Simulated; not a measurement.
**A convergence test on Sr2Ta2O7 (Cmcm): k mesh of the hybrid**

Aim: see how gap, energy and time of Sr2Ta2O7 (Cmcm) follow the k mesh of the hybrid.

Main program and level: unnamed code; DFT, HSE06, plane waves, PAW.

## Step 1: The structure

It takes space group Cmcm (No. 63, orthorhombic). The conventional cell has a = 3.961 Å, b = 27.373 Å, c = 5.711 Å, α = 90.00°, β = 90.00°, γ = 90.00°. Nearest to Sr lie 6 O at 2.49 to 2.58 Å. Sr has 12 O at 2.62 to 2.86 Å nearest. Ta has 6 O at 1.87 to 2.15 Å nearest. Nearest to Ta lie 6 O at 1.91 to 2.07 Å. Nearest to O lie 2 Ta at 2.07 Å and 4 Sr at 2.84 Å. O has 2 Ta at 1.99 Å and 3 Sr at 2.73 to 2.86 Å nearest. Farther neighbours and most contacts between anions are not listed.

The cell and positions are those that the Materials Project relaxed with its own functionals (PBE, PBE+U or r2SCAN), kept fixed. Spin-orbit coupling is left out unless a step names it. The default PAW set here is soft_2. Its files were made with PBE.

## Step 2: k mesh of the hybrid: 2×2×2

input.yaml reads:

```yaml
crystal:
  lattice:
    - [1.98040119, -13.6865885, 0.0]
    - [1.98040119, 13.6865885, 0.0]
    - [0.0, 0.0, 5.7114251]
  atoms:
    - { symbol: Sr, position: [0.28630084, 0.71369916, 0.75] }
    - { symbol: Sr, position: [0.71369916, 0.28630084, 0.25] }
    - { symbol: Sr, position: [0.44684556, 0.55315444, 0.25] }
    - { symbol: Sr, position: [0.55315444, 0.44684556, 0.75] }
    - { symbol: Ta, position: [0.84052799, 0.15947201, 0.25] }
    - { symbol: Ta, position: [0.15947201, 0.84052799, 0.75] }
    - { symbol: Ta, position: [0.94508996, 0.05491004, 0.75] }
    - { symbol: Ta, position: [0.05491004, 0.94508996, 0.25] }
    - { symbol: O, position: [0.0, 0.0, 0.0] }
    - { symbol: O, position: [0.0, 0.0, 0.5] }
    - { symbol: O, position: [0.54672489, 0.45327511, 0.25] }
    - { symbol: O, position: [0.45327511, 0.54672489, 0.75] }
    - { symbol: O, position: [0.90089705, 0.09910295, 0.0081092] }
    - { symbol: O, position: [0.09910295, 0.90089705, 0.9918908] }
    - { symbol: O, position: [0.09910295, 0.90089705, 0.5081092] }
    - { symbol: O, position: [0.90089705, 0.09910295, 0.4918908] }
    - { symbol: O, position: [0.79384552, 0.20615448, 0.48829209] }
    - { symbol: O, position: [0.20615448, 0.79384552, 0.51170791] }
    - { symbol: O, position: [0.20615448, 0.79384552, 0.98829209] }
    - { symbol: O, position: [0.79384552, 0.20615448, 0.01170791] }
    - { symbol: O, position: [0.35098329, 0.64901671, 0.25] }
    - { symbol: O, position: [0.64901671, 0.35098329, 0.75] }
kpoints:
  mp_grid: { grid: [2, 2, 2] }
  band_path:
    path:
      - [0.0, 0.0, 0.0]
      - [-0.5, 0.5, 0.0]
      - [-0.25523427, 0.74476573, 0.0]
      - [0.25523427, 0.25523427, 0.0]
      - [0.0, 0.0, 0.5]
      - [0.25523427, 0.25523427, 0.5]
      - [-0.25523427, 0.74476573, 0.5]
      - [-0.5, 0.5, 0.5]
    npoints: 1
hamiltonian:
  xc: hse06
scf:
  occupations: { method: fixed }
  n_extra_bands: 11
output:
  eigenvalues: true
```

Command:

```console
$ dft run input.yaml --threads 24 --pin off --max-ram 82944MiB --backend cuda --events-out ev --progress --plain --runs-dir out --devices 1 --max-vram 78GiB
```

Numbers of over 12 decimals in the logs are rounded to 6 here.

What it wrote:

```text
basis.fft_grid_basis auto: the FFT boxes are laid along the combinations [[1, 1, 0], [0, 1, 0], [0, 0, 1]] of the cell's own vectors, 3.961, 13.829 and 5.711 Å long. The dense box has 27×96×40 points. Along the cell's own vectors, as sized, it would have 96×96×40, 3.56 times as many. Of the 8 symmetry operations that the crystal satisfies within crystal.symmetry.tolerance (time reversal apart; of a slab, those that k [...]
scf.n_extra_bands = 11 over 88 filled bands (N_el = 176.0): the run solves 99 bands
exact exchange: scf.exx.singularity resolves to wigner_seitz, which cuts the screened interaction at the faces of the exchange supercell's Wigner-Seitz cell, so that each pair interacts once, at the shortest of its separations (the periodic images that this leaves out come, for a point-like exchange hole, to about 0.019 eV on a filled level). The cut falls within the interaction's reach, and what an exchange supercel [...]
GPUs: using 1 of 1 available (devices: 1).
Engine: dft, aarch64-unknown-linux-gnu
Pseudopotentials: kind: paw
Pseudopotential: Sr, paw, valence charge 10, recommended cutoff 420 eV (normal), Sr.paw
Pseudopotential: Ta, paw, valence charge 13, recommended cutoff 420 eV (normal), Ta.paw
Pseudopotential: O, paw, valence charge 6, recommended cutoff 420 eV (normal), O.paw
Functional definition: HSE06
  parameter a = 0.25
  parameter omega = 0.11/bohr
  exchange = pbe_x - a*pbe_x_sr(omega) + a*exact_x_sr(omega)
  correlation = pbe_c
davidson cushion auto → on  (no smearing: the cushion is to keep the highest requested band from converging to the state above it; pin scf.eigensolver.cushion to override)
[...]
Crystal: 22 atoms, lattice volume = 309.616 Å³
Basis set: ecut = 420 eV, 6073 PW (Γ), FFT grids on a1+a2, a2, a3
Bands: 99, of which v1, the nominal top of the filled ones, is band 88 counted from 1 (87 counted from 0)
Symmetry: 8 space group operations
Space group: Cmcm (ITA 63), of the structure as read, at distance tolerance 6.8e-5 Å
k-points: 6 of 8
Non-local potential: Sr, projectors of the file, l = 0: 3, l = 1: 2, l = 2: 2
Non-local potential: Ta, projectors of the file, l = 0: 3, l = 1: 2, l = 2: 2, l = 3: 1
Non-local potential: O, projectors of the file, l = 0: 2, l = 1: 2, l = 2: 1
PAW form: soft (Blöchl's): semilocal exchange-correlation on the pseudo side does not see the compensation charge
PAW frozen core: Sr, regenerated for the run's functional, and the local potential with it (the file was generated under x = pbe(κ = 0.804, μ = 0.219515), c = pbe(β = 0.066725))
PAW frozen core: Ta, regenerated for the run's functional, and the local potential with it (the file was generated under x = pbe(κ = 0.804, μ = 0.219515), c = pbe(β = 0.066725))
PAW frozen core: O, regenerated for the run's functional, and the local potential with it (the file was generated under x = pbe(κ = 0.804, μ = 0.219515), c = pbe(β = 0.066725))
PAW one-centre angular grid: Sr, 110 points (default); XC on 64 Gauss nodes
[...]
hybrid outer 1: dexx = +8.839e-2 eV, tail = 1.14e-4 eV
[...]
SCF 3 converged in 5 iterations: F = -61892.535746 eV  dr2 = 2.31e-8
[...]
hybrid outer 2: dexx = +2.604e-6 eV, tail = 7.98e-8 eV, Δε = 3.62e-3 eV (about 1.02e-4 eV left of the loop's levels)
[...]
Harris-Foulkes:  -61892.535746 eV  (|F-HF|=1.84e-8)
Internal energy: -61892.535746 eV  (E = F + TS)
E sigma→0 (E₀):  -61892.535746 eV
Fermi energy:    7.275944 eV
--- Per-component energies (eV) ---
  E_band       = -1484.460605
  E_kinetic    = 4904.037898
  E_local      = -12053.413711  (includes V_loc(G=0)·N_el)
  E_nonlocal   = 1526.501443
  E_hartree    = 4194.864519
  E_xc         = -2082.380231
  E_vxc        = -2217.285534  (∫ρ·V_xc dr)
  E_exx        = -511.258823  (= α·E_x^exact, valence–valence)
  E_paw        = -46600.619306  (= ΣΔE_a)
  E_vpaw       = -1011.544397  (= ΣTr[D̂ρ^β])
  E_aug_tail   = 0.034719  (compensation charges beyond the density's cutoff)
  E_ewald      = -11255.029013
  E_core_change = -15.273242  (= ΣΔE_core)
  E_smearing   = -0.000000  (= −TS)
  E_closure    = -0.000000  (closes the sum)
  Σ components = -61892.535746   (vs F -61892.535746, Δ=7.28e-12)
--- Band table (eV; the first three rows and the last of 6) ---
  k-point 0: bands = ["-63.2561", "-63.2559", "-62.8703", "-62.8703", "-28.4949", "-28.4667", "-28.4402", "-28.4348", "-28.4307", "-28.4093", "-28.1300", "-28.1260", "-28.1139", "-28.1135", "-28.0198", "-28.0198", "-27.1709", "-27.1559", "-26.6597", "-26.6230", "-12.0468", "-11.8919", "-11.6005", "-11.5332", "-11.1113", "-11.0170", "-10.8881", "-10.7914", "-10.7110", "-10.5612", "-10.3742", "-10.3632", "-10.2125", "- [...]
  k-point 1: bands = ["-63.2560", "-63.2560", "-62.8703", "-62.8703", "-28.4934", "-28.4934", "-28.4327", "-28.4327", "-28.4194", "-28.4194", "-28.1267", "-28.1267", "-28.1148", "-28.1148", "-28.0196", "-28.0196", "-27.1551", "-27.1551", "-26.6401", "-26.6401", "-12.0765", "-12.0765", "-11.5968", "-11.5968", "-11.0911", "-11.0911", "-10.8467", "-10.8467", "-10.6450", "-10.6450", "-10.2478", "-10.2478", "-10.0967", "- [...]
  k-point 2: bands = ["-63.2547", "-63.2544", "-62.8688", "-62.8688", "-28.5523", "-28.5435", "-28.4874", "-28.4587", "-28.4328", "-28.4014", "-28.1300", "-28.1300", "-28.1202", "-28.1200", "-28.1059", "-28.1057", "-27.1462", "-27.1386", "-26.6178", "-26.6178", "-11.8107", "-11.4053", "-11.0108", "-10.8933", "-10.7643", "-10.7074", "-10.6189", "-10.5684", "-10.3306", "-10.1816", "-10.1787", "-10.1666", "-10.1100", "- [...]
  k-point 5: bands = ["-63.2560", "-63.2560", "-62.8703", "-62.8703", "-28.4934", "-28.4934", "-28.4327", "-28.4327", "-28.4194", "-28.4194", "-28.1267", "-28.1267", "-28.1148", "-28.1148", "-28.0196", "-28.0196", "-27.1551", "-27.1551", "-26.6401", "-26.6401", "-12.0755", "-12.0755", "-11.5985", "-11.5985", "-11.0943", "-11.0943", "-10.8751", "-10.8751", "-10.5390", "-10.5390", "-10.3707", "-10.3707", "-10.0474", "- [...]
```

The job ended after 13 s (1 × NVIDIA GB200 (shared by 2 runs) with 24 threads of Arm Neoverse V2, shared host; peak memory 2 GiB).

This step gave:

| Item | Value |
| --- | --- |
| gap | 4.442 eV |
| valence top at | Γ |
| conduction bottom at | Γ |
| least direct gap | 4.442 eV |
| exact-exchange fraction | 0.25 |

The gap is direct, at Γ.

## Step 3: k mesh of the hybrid: 4×4×2

Changes to input.yaml since step 2:

```diff
@@ -29,3 +29,3 @@
 kpoints:
-  mp_grid: { grid: [2, 2, 2] }
+  mp_grid: { grid: [4, 4, 2] }
   band_path:
```

What it wrote:

```text
[...]
GPUs: using 1 of 1 available (devices: 1).
[...]
Crystal: 22 atoms, lattice volume = 309.616 Å³
Basis set: ecut = 420 eV, 6073 PW (Γ), FFT grids on a1+a2, a2, a3
Bands: 99, of which v1, the nominal top of the filled ones, is band 88 counted from 1 (87 counted from 0)
[... 1 set-up line as in the run before ...]
[...]
k-points: 14 of 32
[...]
SCF iter   5: F=-61882.524973 eV  HF=-61882.524923 eV  |F-HF|=4.97e-5  |Δ(HF+E_count)|=   2.60e-4  Δρ=1.82e-4  dr2=4.55e-5  ethr=7.52e-7  ⟨swp⟩=3.9  Hψ=3507  notcnv=0
[...]
hybrid outer 1: dexx = +8.897e-2 eV, tail = 1.17e-4 eV
[...]
SCF 3 converged in 5 iterations: F = -61892.850920 eV  dr2 = 1.48e-8
[...]
Internal energy: -61892.850920 eV  (E = F + TS)
E sigma→0 (E₀):  -61892.850920 eV
Fermi energy:    7.281749 eV
[...]
--- Band table (eV; the first three rows and the last of 14) ---
[...]
```

It took 21 s on 1 × NVIDIA GB200 (shared by 2 runs) with 24 threads; peak memory 3.1 GiB; 4.2 min of CPU time.

Numbers from this step:

```
gap                  : 4.426 eV
valence top at       : Γ
conduction bottom at : Γ
least direct gap     : 4.426 eV
```

The gap is 4.426 eV, −0.015 eV from the run before at this level.

## Step 4: k mesh of the hybrid: 6×6×4

Changes to input.yaml since step 3:

```diff
@@ -29,3 +29,3 @@
 kpoints:
-  mp_grid: { grid: [4, 4, 2] }
+  mp_grid: { grid: [6, 6, 4] }
   band_path:
```

What it wrote:

```text
[...]
GPUs: using 1 of 1 available (devices: 1).
[...]
concurrent solve slots: 20 of 24 are kept, ahead of what memory takes: no pass of the eigensolver takes more rounds on 20
[...]
Crystal: 22 atoms, lattice volume = 309.616 Å³
Basis set: ecut = 420 eV, 6073 PW (Γ), FFT grids on a1+a2, a2, a3
Bands: 99, of which v1, the nominal top of the filled ones, is band 88 counted from 1 (87 counted from 0)
[... 1 set-up line as in the run before ...]
[...]
SCF iter   2: F=—  HF=-61882.566778 eV  |F-HF|=—  |Δ(HF+E_count)|=   3.53e-3  Δρ=2.85e-3  dr2=2.69e-2  ethr=2.48e-5  ⟨swp⟩=5.5  Hψ=13400  notcnv=0  defer=1
[...]
hybrid outer 1: dexx = +8.917e-2 eV, tail = 1.18e-4 eV
[...]
SCF 3 converged in 5 iterations: F = -61892.880776 eV  dr2 = 1.53e-8
[...]
Internal energy: -61892.880776 eV  (E = F + TS)
E sigma→0 (E₀):  -61892.880776 eV
Fermi energy:    7.280299 eV
[...]
--- Band table (eV; the first three rows and the last of 39) ---
[...]
```

The job ended after 65 s (1 × NVIDIA GB200 (shared by 2 runs) with 24 threads; peak memory 6.4 GiB; 17 min of CPU time).

Numbers from this step:

| Quantity | Value |
| --- | --- |
| gap | 4.427 eV |
| valence top at | Γ |
| conduction bottom at | Γ |
| least direct gap | 4.427 eV |

The gap is 4.427 eV, as in the run before at this level.

## Step 5: The series

Differences are against the last row; a negative gap means that bands overlap, and a run with a band path holds that path's time. Times are wall times on 1 × NVIDIA GB200 (shared by 2 runs) with 24 threads of Arm Neoverse V2, shared host, good to a factor of about two.

```csv
k mesh of the hybrid,gap (eV),direct gap (eV),gap error (eV),energy error (meV/atom),irreducible k,time
2×2×2,4.442,4.442,+0.015,+15.7,6,13 s
4×4×2,4.426,4.426,−0.0004,+1.4,14,21 s
6×6×4,4.427,4.427,+0.000,+0.0,39,65 s
```

## Step 6: Outcome

```json
{
  "2×2×2": "4.442 eV",
  "4×4×2": "4.426 eV",
  "6×6×4": "4.427 eV"
}
```

The gap holds to 0.02 eV from 2×2×2 on, the cheapest setting tried. At 2×2×2 the gap is off by +0.015 eV and the energy by +16 meV/atom. The gap is read over the mesh and added points near the edges, so meshes differ mainly through the density and, for a hybrid, the exchange operator.

[Paths, hosts, dates, memory and timing lines, banners, echoed tables and standing remarks are left out of the program output.]

[Logs are printed without paths, hosts, clocks, repeated set-up lines and the standing remarks that a program may print on its own settings, such as how far it seeks lower states.]

[Runs of the session that timed out or met a known fault of the program may be left out.]

[Cells called generated may have been cut or substituted from an entry of the Crystallography Open Database or the Materials Project.]

[Hosts, paths, dates, database ids (printed as entryN), source tags and the programs' standing remarks are cut or masked in the printed files.]
